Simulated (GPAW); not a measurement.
Computed results, one entry a study.

## How the form of the self-energy moves the gap of ZnGeP2 (I-42d)

The structure is tetragonal, space group I-42d (No. 122). The conventional cell has a = 5.460 Å, b = 5.460 Å, c = 10.760 Å, α = 90.00°, β = 90.00°, γ = 90.00°. Zn has 4 P at 2.40 Å nearest. Ge has 4 P at 2.31 Å nearest. Nearest to P lie 2 Ge at 2.31 Å and 2 Zn at 2.40 Å. Farther neighbours are not listed.

```
Zn Ge P
1.0
    -2.73000    2.73000    5.38000
     2.73000   -2.73000    5.38000
     2.73000    2.73000   -5.38000
Zn Ge P
2 2 4
Cartesian
  0.0000 0.0000 0.0000
  0.0000 2.7300 2.6900
  0.0000 0.0000 5.3800
  2.7300 0.0000 2.6900
  1.4414 1.3650 1.3450
  1.3650 4.0186 -1.3450
  1.2886 1.3650 6.7250
  1.3650 -1.2886 4.0350
```

* method: DFT, PBE, plane waves, PAW (and 3 further levels or steps)
* program: GPAW 26.7.0
* settings of one run: cutoff 600 eV, GPAW PAW setups 1.2.1 data release, 4×4×4 k-mesh, nbands 374
* cost: 6 runs, 74 min in all on 4 MPI ranks of Intel Xeon Platinum 8375C at 2.90GHz (Ice Lake), shared host (the runs of this entry)
* notes: The database entry behind the starting cell differs from later determinations by our own check (c about 0.5 % long). The cell and positions come from the Crystallography Open Database and are kept as given unless a step says otherwise. Limits: no spin-orbit coupling. Bands and cutoff are finite, so the gap is not at the basis limit. The miss can reach some tenths of an eV and take either sign; the mesh is an error of its own.
* G0W0, Godby-Needs plasmon pole: 1.856 eV
* one-shot HSE06: 2.172 eV
* G0W0, extrapolated in the cutoff: 2.060 eV
* one-shot PBE0: 2.796 eV
* G0W0, full frequency, Hilbert transform: 1.881 eV
* known limits: not at the basis limit; no spin-orbit coupling

One-shot HSE06: +0.317 eV against G0W0, Godby-Needs plasmon pole. G0W0, extrapolated in the cutoff: +0.205 eV against G0W0, Godby-Needs plasmon pole, at other bands or cutoff, so not like for like.

[Paths, hosts, dates, memory and timing lines, banners, echoed tables and standing remarks are left out of the program output.]

[Logs are printed without paths, hosts, clocks, repeated set-up lines and the standing remarks that a program may print on its own settings, such as how far it seeks lower states.]

[Runs of the session that timed out or met a known fault of the program may be left out.]

[Hosts, paths, dates, database ids (printed as entryN), source tags and the programs' standing remarks are cut or masked in the printed files.]
